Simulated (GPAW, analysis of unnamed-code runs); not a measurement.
Entries from a set of simulations; values are calculated unless marked as measured.

## A hop of Be in Be2C (Fm-3m), charge 0 (GPAW)

The cell holds 47 atoms: 31 Be and 16 C. Cell: a = 7.531 Å, b = 7.531 Å, c = 7.531 Å, α = 109.5°, β = 109.5°, γ = 109.5°. It derives from Be2C (space group Fm-3m). Nearest the centre at fractional (0.125, 0.375, 0.250): C38 at 1.15 Å, Be18 at 1.40 Å, Be21 at 1.46 Å, Be2 at 1.53 Å, C37 at 2.41 Å, C34 at 2.41 Å, Be22 at 2.50 Å, C32 at 2.51 Å.

| Property | Result |
| --- | --- |
| method | GPAW plane-wave PAW DFT, PBE; relaxation of all atoms of a defect supercell (and 1 further level or step) |
| program | GPAW 26.7.0 |
| settings of one run | twin task dn-02af277e51c1b63c, mode pw, nbands 71, convergence density: 1e-05, forces: 0.001, cutoff 520 eV, k points zone centre |
| cost | 3 runs, 4.3 min in all on 8 MPI ranks of Arm Neoverse V2, shared host (the runs of this entry) |
| barrier forward | 3.02 eV |
| barrier backward | 3.02 eV |
| end less start | 0.00 eV |
| hop length | 3.03 Å |
| band iterations, as the log counts them | 15 |

The top of the band lies 3.02 eV above the start and 3.02 eV above the end, which are alike in energy and neighbours. With an assumed prefactor of 1e13 per second it gives one hop a second along this one path at about 1170 K; whether such hops link up through the crystal wasn't checked.

### Migration in Be2C (Fm-3m): V_Be hop (3.1 Å), charge −2 (GPAW)

The cell holds 47 atoms: 31 Be and 16 C. Its edges and angles: a = 7.531 Å, b = 7.531 Å, c = 7.531 Å, α = 109.5°, β = 109.5°, γ = 109.5°. It derives from Be2C (space group Fm-3m). Nearest the centre at fractional (0.125, 0.375, 0.250): C38 at 1.15 Å, Be21 at 1.43 Å, Be18 at 1.43 Å, Be2 at 1.53 Å, C34 at 2.42 Å, C37 at 2.42 Å, C32 at 2.51 Å, C45 at 2.51 Å. The cell carries charge −2.

- method: GPAW plane-wave PAW DFT, PBE; relaxation of all atoms of a defect supercell at fixed charge in a uniform background (and 1 further level or step)
- program: GPAW 26.7.0
- settings of one run: twin task dn-02af277e51c1b63c, mode pw, nbands 72, convergence density: 1e-05, forces: 0.001, cutoff 520 eV, k points zone centre
- cost: 3 runs, 4 min in all on 8 MPI ranks of Arm Neoverse V2, shared host (the runs of this entry)
- notes: The cell carries charge −2 in a uniform background. Limits: sampling at the zone centre alone can move energies of charged and open-shell states by tenths of an eV or more in cells of this size; periodic copies of the defect are only 7.5 Å apart.
- barrier forward: 2.93 eV
- barrier backward: 2.93 eV
- end less start: 0.00 eV
- hop length: 3.03 Å
- band iterations, as the log counts them: 16

The top of the band lies 2.93 eV above the start and 2.93 eV above the end, which are alike in energy and neighbours. With an assumed prefactor of 1e13 per second it gives one hop a second along this one path at about 1130 K; whether such hops link up through the crystal wasn't checked.

[Hosts, paths, dates, database ids (printed as entryN), source tags and the programs' standing remarks are cut or masked in the printed files.]
